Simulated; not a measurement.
# Charge state +1 of F_C in CaC2 (C2/c)

Wanted: the geometry of F_C at charge +1 in CaC2 (C2/c), and the states that it brings. We take a cell of 96 host atoms with 1 C taken out and 1 F put in.

Main program and level: unnamed code; plane-wave PAW DFT, LDA; relaxation and single points of a defect supercell at fixed charge in a uniform background.

Most raw output is cut from this account.

## (1) Starting point

The cell holds 96 atoms: 32 Ca, 63 C and 1 F. Cell: a = 12.844 Å, b = 10.272 Å, c = 14.411 Å, α = 99.7°, β = 105.6°, γ = 51.3°. It derives from CaC2 (space group C2/c). Nearest the centre at fractional (0.642, 0.430, 0.469): F62 at 0.00 Å, C90 at 1.25 Å, Ca4 at 2.51 Å, Ca51 at 2.57 Å, Ca50 at 2.68 Å, Ca78 at 2.78 Å, Ca77 at 3.03 Å, C44 at 3.24 Å. The cell carries charge +1.

Known beforehand: the electronic dielectric constant, principal values (3.92, 4.40, 4.47), and the static one, principal values (8.51, 8.80, 9.54), computed on the host (DFPT, LDA).

The cell's shortest repeat is 10.3 Å.

## (2) Relaxing the atoms, LDA

The atoms start from small random displacements. Forces are taken at the zone centre alone. The cell holds 1 electron fewer than the neutral one, with a uniform background that keeps it neutral on the whole.

The input, qp1.relax/input.yaml:

```yaml
crystal:
  lattice:
    - [6.42145824, 0.0, 0.0948759]
    - [6.42145824, 8.01689808, 0.0948759]
    - [-2.03853787, 0.0, 6.91109613]
  atoms:
    - { symbol: Ca, position: [0.08359994, 0.91640006, 0.75] }
    - { symbol: Ca, position: [0.33359994, 0.16640006, 0.75] }
    - { symbol: Ca, position: [0.58359994, 0.41640006, 0.75] }
    - { symbol: Ca, position: [0.83359994, 0.66640006, 0.75] }
    - { symbol: Ca, position: [0.16640006, 0.33359994, 0.25] }
    - { symbol: Ca, position: [0.41640006, 0.58359994, 0.25] }
    - { symbol: Ca, position: [0.66640006, 0.83359994, 0.25] }
    - { symbol: Ca, position: [0.91640006, 0.08359994, 0.25] }
    - { symbol: C, position: [0.10607376, 0.68032536, 0.56119787] }
    - { symbol: C, position: [0.35607376, 0.93032536, 0.56119787] }
    - { symbol: C, position: [0.60607376, 0.18032536, 0.56119787] }
    - { symbol: C, position: [0.85607376, 0.43032536, 0.56119787] }
    - { symbol: C, position: [0.03327553, 0.18032536, 0.93880213] }
    - { symbol: C, position: [0.28327553, 0.43032536, 0.93880213] }
    - { symbol: C, position: [0.53327553, 0.68032536, 0.93880213] }
    - { symbol: C, position: [0.78327553, 0.93032536, 0.93880213] }
    - { symbol: C, position: [0.21672447, 0.06967464, 0.06119787] }
    - { symbol: C, position: [0.46672447, 0.31967464, 0.06119787] }
    - { symbol: C, position: [0.71672447, 0.56967464, 0.06119787] }
    - { symbol: C, position: [0.96672447, 0.81967464, 0.06119787] }
    - { symbol: C, position: [0.14392624, 0.56967464, 0.43880213] }
    - { symbol: C, position: [0.39392624, 0.81967464, 0.43880213] }
    - { symbol: C, position: [0.64392624, 0.06967464, 0.43880213] }
    - { symbol: C, position: [0.89392624, 0.31967464, 0.43880213] }
  supercell: [2, 1, 2]
  defects: [{ substitution: { at: 61, symbol: F } }]
total_charge: 1
basis:
  ecutwfc: 420
  xc_grid: 2
hamiltonian:
  xc: lda
kpoints:
  mp_grid: { grid: [1, 1, 1] }
scf:
  occupations: { method: fixed }
  max_iter: 80
output:
  forces: true
  charged_corrections:
    epsilon: [[3.98, 0.0, 0.16], [0.0, 4.47, 0.0], [0.16, 0.0, 4.34]]
    static_epsilon: [[8.94, 0.0, -0.29], [0.0, 8.51, 0.0], [-0.29, 0.0, 9.4]]
relax:
  f_tol: 0.02
  max_steps: 80
  random_displacement: { seed: 6406 }
checkpoint:
  write: "../qp1.relax.run"
  compress: false
  write_wavefunctions: true
  write_every: 100000
```

Launch:

```sh
$ dft run input.yaml --threads 4 --pin off --max-ram 6594MiB --backend cpu --events-out ev --progress --plain --runs-dir out
```

The job ended after 93 s (4 threads of Arm Neoverse N1, shared host; peak memory 1.6 GiB).

Residual by cycle:

cycle, log10 residual and a bar from the least value:
```
        1        1.0 ##############################
        8        0.2 ###########
       15       -0.3 
       23       -0.3 
       30        0.1 #########
       37        0.1 #########
       44       -0.3 
       51        0.1 #########
       58       -0.3 
       66        0.1 #########
       73       -0.3 
       80        0.0 ########
```

After 80 cycles the residual stands at 1.1, against 1.2 at cycle 41 and a least value of 0.50. The cap of 80 cycles in the input ended the loop.

The program's message: “Error: did not converge after 80 iterations: dr2 = 1.08e0 (threshold 1.00e-5), under the density mixer `msr1`, which `scf.mixing.algorithm: auto` chose by the deck's other keys (type `scf.mixing.algor …”

## (3) Relaxation

The mend: a small smearing, so that levels that cross can share an electron.

qp1.relax_smeared/input.yaml, as its differences from qp1.relax/input.yaml of step 2:

```diff
@@ -41,3 +41,3 @@
 scf:
-  occupations: { method: fixed }
+  occupations: { method: fermi_dirac, width: 0.01 }
   max_iter: 80
@@ -53,3 +53,3 @@
 checkpoint:
-  write: "../qp1.relax.run"
+  write: "../qp1.relax_smeared.run"
   compress: false
```

The job ended after 3.3 min (4 threads; peak memory 1.8 GiB).

The steps of the relaxation:

```
step  energy less that of the first step (eV)  largest force component (eV/Å)
   1                                   0.0000                          6.8620
   2                                  -5.9264                          1.6960
   3                                  -6.3968                          0.9207
   4                                  -6.5208                          0.1519
   5                                  -6.5375                          0.0504
   6                                  -6.5416                          0.0788
   7                                  -6.5437                          0.0153
   8                                  -6.5437                          0.0154
```

The atoms that moved most (Å, from the sites as typed, ahead of the random displacement, the mean shift of all atoms taken out):

```
atom      dx      dy      dz  length
 F62   0.194   0.042  -0.267   0.333
Ca51   0.128   0.024  -0.118   0.176
 Ca4  -0.063   0.103  -0.077   0.143
 C13  -0.123   0.058   0.040   0.142
Ca77  -0.100  -0.051   0.061   0.128
 C44   0.020  -0.103  -0.055   0.119
Ca78   0.072   0.021   0.083   0.111
 C90  -0.050   0.093  -0.016   0.107
```

The largest force component ends at 0.0154 eV/Å, within the tolerance of 0.02 eV/Å. The energy fell by 6.54 eV, counted from the randomly displaced start.

Neighbours of F62 at the end:

```
atom  distance (Å)
 C90         1.386
Ca51         2.438
 Ca4         2.579
Ca50         2.736
Ca78         3.003
 C12         3.147
 C44         3.161
 C57         3.183
 C59         3.202
```

## (4) Single point

This run also reports how far each state near the gap is spread.

The input, qp1.point/input.yaml:

```yaml
crystal:
  checkpoint: "../qp1.relax_smeared.run"
  host: checkpoint
total_charge: 1
basis:
  ecutwfc: 420
  xc_grid: 2
hamiltonian:
  xc: lda
kpoints:
  mp_grid: { grid: [1, 1, 1] }
scf:
  occupations: { method: fermi_dirac, width: 0.01 }
  max_iter: 80
output:
  forces: true
  eigenvalues: true
  charged_corrections:
    epsilon: [[3.98, 0.0, 0.16], [0.0, 4.47, 0.0], [0.16, 0.0, 4.34]]
    static_epsilon: [[8.94, 0.0, -0.29], [0.0, 8.51, 0.0], [-0.29, 0.0, 9.4]]
    defect_position: [0.645035, 0.429742, 0.469942]
  eigenstates: { localisation: true }
  populations: true
  band_densities: [{ bands: [v1, v1] }, { bands: [c1, c1] }]
  write_density: true
  write_potential: true
  volumetric_format: npy
  elf: true
checkpoint:
  write: "../qp1.point.run"
  compress: false
  write_wavefunctions: false
  write_every: 100000
```

Wall time 46 s (4 threads); peak memory 1.8 GiB; 2.9 min of CPU time.

States next to the filling edge at the first k-point, on the run's own zero (eigenstates.tsv). The participation number counts the atoms that a state is spread over, of 96; bands count from 0.

```
spin  band  energy (eV)  occupation  participation  largest share on  share
both   284        4.627        2.00           25.4               C20   0.07
both   285        4.630        2.00           23.1               C37   0.09
both   286        4.821        2.00           36.7               C38   0.05
both   287        4.849        2.00           40.8               C39   0.04
both   288        5.659        1.38            2.8               C90   0.59
both   289        5.675        0.62            2.5               C90   0.62
both   290        6.575        0.00           83.8               C90   0.05
both   291        7.791        0.00           69.1               C24   0.03
both   292        7.844        0.00           65.8               Ca1   0.03
both   293        7.863        0.00           68.9               C14   0.03
both   294        7.871        0.00           64.6              Ca31   0.03
```

Löwdin populations of the atoms near the centre, and their excess over far atoms of the same element, which can also hold differences between inequivalent host sites (the log counts sites from 0):

```
atom  distance from the centre (Å)  electrons  excess
 F62                          0.33      7.201       -
 C90                          1.17      4.472  -0.207
 Ca4                          2.65      8.377  -0.007
Ca50                          2.73      8.387   0.003
Ca51                          2.74      8.379  -0.005
Ca78                          2.89      8.391   0.007
 C44                          3.13      4.677  -0.002
Ca77                          3.15      8.390   0.006
```

ELF in the ac plane at fractional y = 0.430, through the centre, with atoms of Ca and C and F within 0.45 Å of it. It is the smooth field of the valence electrons, not physical close to the nuclei.

Ten even steps from '0' (0.02) to '9' (0.89), each cell a mean:
```
026741475100001220026741475100001220
048998852477510000038988851477510000
114787317999830132114787317999830133
620110028998525899620110028998515899
840000002442267579850000002442267568
620134310002676347620123210002676347
100368741014688875100367641003688875
022235520001456520121247630001356530
576301000000011001564112110000011101
454102321000001211342013553100002211
000147775200037863100135777410036762
003677887410146776200124542100135664
026741575100012332000477773000011221
038998842477410000002887871255410000
113686326999830245300466414899940133
731010038998515899950000017999723899
951000002442257558861000003564247668
620134320002677447620134310001576347
200368751003688875200368751013688875
012136520001356530012236520001366530
576301000000011001576201000000011101
454102331000002211453102331000001211
000147775200037752000157775200036762
003677887410136763003678887410135664
```
Columns run along a (12.8 Å), rows up along c (14.4 Å). Atoms in or near the plane, at fractional coordinates: Ca at (0.29, 0.37), C at (0.43, 0.28), C at (0.14, 0.47), Ca at (0.29, 0.88), C at (0.43, 0.78), C at (0.14, 0.97), Ca at (0.80, 0.37), C at (0.94, 0.28), F at (0.65, 0.45), Ca at (0.79, 0.88), C at (0.93, 0.78), C at (0.64, 0.97).

Valence density in the ac plane at fractional y = 0.430, through the centre, with atoms of Ca and C and F within 0.45 Å of it. It is the smooth field of the valence electrons, not physical close to the nuclei.

Ten steps, logarithmic in the rise over the least value, from '0' (0.03 × 1e0 e/Å³) to '9' (7.79 × 1e0 e/Å³), each cell a mean:
```
012466643111111100012466642111111100
013455432466420000013455432466420000
011222225898631011011222225898731011
210000036887522333210000026887522343
310000013443235665310000013443235665
210011110001356664210011110001256664
101122210001345542101122210001345542
133322100011233211223222110011233211
455321000111111112454211100111111112
443211111110000123442111222110001123
211123433100012222210112333210012222
001346653100012221100135542100012221
012466643111111110001479963100111100
012455433466420000001589952345421000
111222226898631111101244324788741011
210000036887522343210000025898632343
310000013443235665310000013554335665
310011110001246664310011111011246665
101122210001345542101122210001345543
123222100001233211123222100001233221
455311000111111112455311000111111112
444211111110000123443211121110000123
211123433200011222211123433100011222
001346653100012221001356653100012221
```
Columns run along a (12.8 Å), rows up along c (14.4 Å). Atoms in or near the plane, at fractional coordinates: Ca at (0.29, 0.37), C at (0.43, 0.28), C at (0.14, 0.47), Ca at (0.29, 0.88), C at (0.43, 0.78), C at (0.14, 0.97), Ca at (0.80, 0.37), C at (0.94, 0.28), F at (0.65, 0.45), Ca at (0.79, 0.88), C at (0.93, 0.78), C at (0.64, 0.97).

Electrostatic potential energy in the ac plane at fractional y = 0.430, through the centre, with atoms of Ca and C and F within 0.45 Å of it. With pseudopotentials it is smooth inside the atoms' cores, unlike the true potential.

Ten even steps from '0' (-49 eV) to '9' (10 eV), each cell a mean:
```
999710179999999999999710179999999999
999855798755789999999854798755689999
999999985100479999999999985100479999
999999985113689999999999985112689999
999999998778986226999999998778985226
999999999999982027999999999999982027
999999999999988789999999999999988889
888899999999999999888999999999999999
756799999999999998767899999999999998
767899999999999998778999999999999998
999999999999999999999999889999999999
999975589999999999999997789999999999
999710179999999999999952269999999999
999855798755789999999831378866789999
999999985100489999999988987300379999
999999984113689989999999985101489999
999999998778996215999999997667886225
999999999999984127999999999999984016
999999999999998899999999999999998789
888899999999999999888899999999999999
766799999999999998766899999999999998
767899999999999998767899999999999998
999999999999999999999999999999999999
999975689999999999999975689999999999
```
Columns run along a (12.8 Å; values clipped at the 3rd and 97th percentile), rows up along c (14.4 Å). Atoms in or near the plane, at fractional coordinates: Ca at (0.29, 0.37), C at (0.43, 0.28), C at (0.14, 0.47), Ca at (0.29, 0.88), C at (0.43, 0.78), C at (0.14, 0.97), Ca at (0.80, 0.37), C at (0.94, 0.28), F at (0.65, 0.45), Ca at (0.79, 0.88), C at (0.93, 0.78), C at (0.64, 0.97).

From the caveats of place-levels on the LDA run of this state at the zone centre alone, each cut to its opening words:

- charge +1: how wide its charge is, is not read beside other atoms or cores, and a band state would take no correction
- charge +1: its only k-point is the zone centre, where a defect's energies can be off by tenths of an eV or more

## (5) Results

```
charge                                                                 : +1
total moment                                                           : none, the run has no spin polarisation
energy gained in the first finished relaxation of this state as set up : 6.54 eV, from the randomly displaced start
largest displacement from the ideal sites                              : 0.33 Å
neighbours of F62                                                      : C 1.39, Ca 2.44, Ca 2.58, Ca 2.74, Ca 3.00, C 3.15, C 3.16, C 3.18, C 3.20 Å
correction by place-levels, image charge and alignment (LDA)           : 0.19 eV
move of F62 off its site                                               : 0.33 Å
states at the filling edge                                             : filled in part
```

At charge +1 the cell relaxes by 6.54 eV from its start (a figure that depends in part on that start) in its first finished relaxation; after the last one (LDA) atoms stand up to 0.33 Å from the ideal sites. place-levels (LDA) holds charge +1 at 0 μB, and puts (+1/0) at 0.52 eV above the valence top, with a gap of 1.61 eV. The energy fell by 6.544 eV from the randomly displaced start; against the sites as typed, F62 ends farthest off, by 0.33 Å, once the mean shift is taken out. Under LDA at the zone centre alone, some levels at the filling edge are filled in part, under a smearing of 0.01 eV. Fixed occupations did not converge here, and a width of 0.01 eV did. Filled and empty levels lie under 1 eV apart, and no spin-polarised run was made, so a triplet could lie lower. Limits: sampling at the zone centre alone can move energies of charged and open-shell states by tenths of an eV or more in cells of this size; LDA makes the gap too small and tends to spread out bound carriers.

[Logs are printed without paths, hosts, clocks, repeated set-up lines and the standing remarks that a program may print on its own settings, such as how far it seeks lower states.]

[Hosts, paths, dates, database ids (printed as entryN), source tags and the programs' standing remarks are cut or masked in the printed files.]

[A defect's name tells the site on which it was built; relaxed atoms can leave that site.]

[For some hosts the program warned that the k-mesh of the response run may be too coarse for force constants and the static dielectric constant; such warnings are not shown here.]
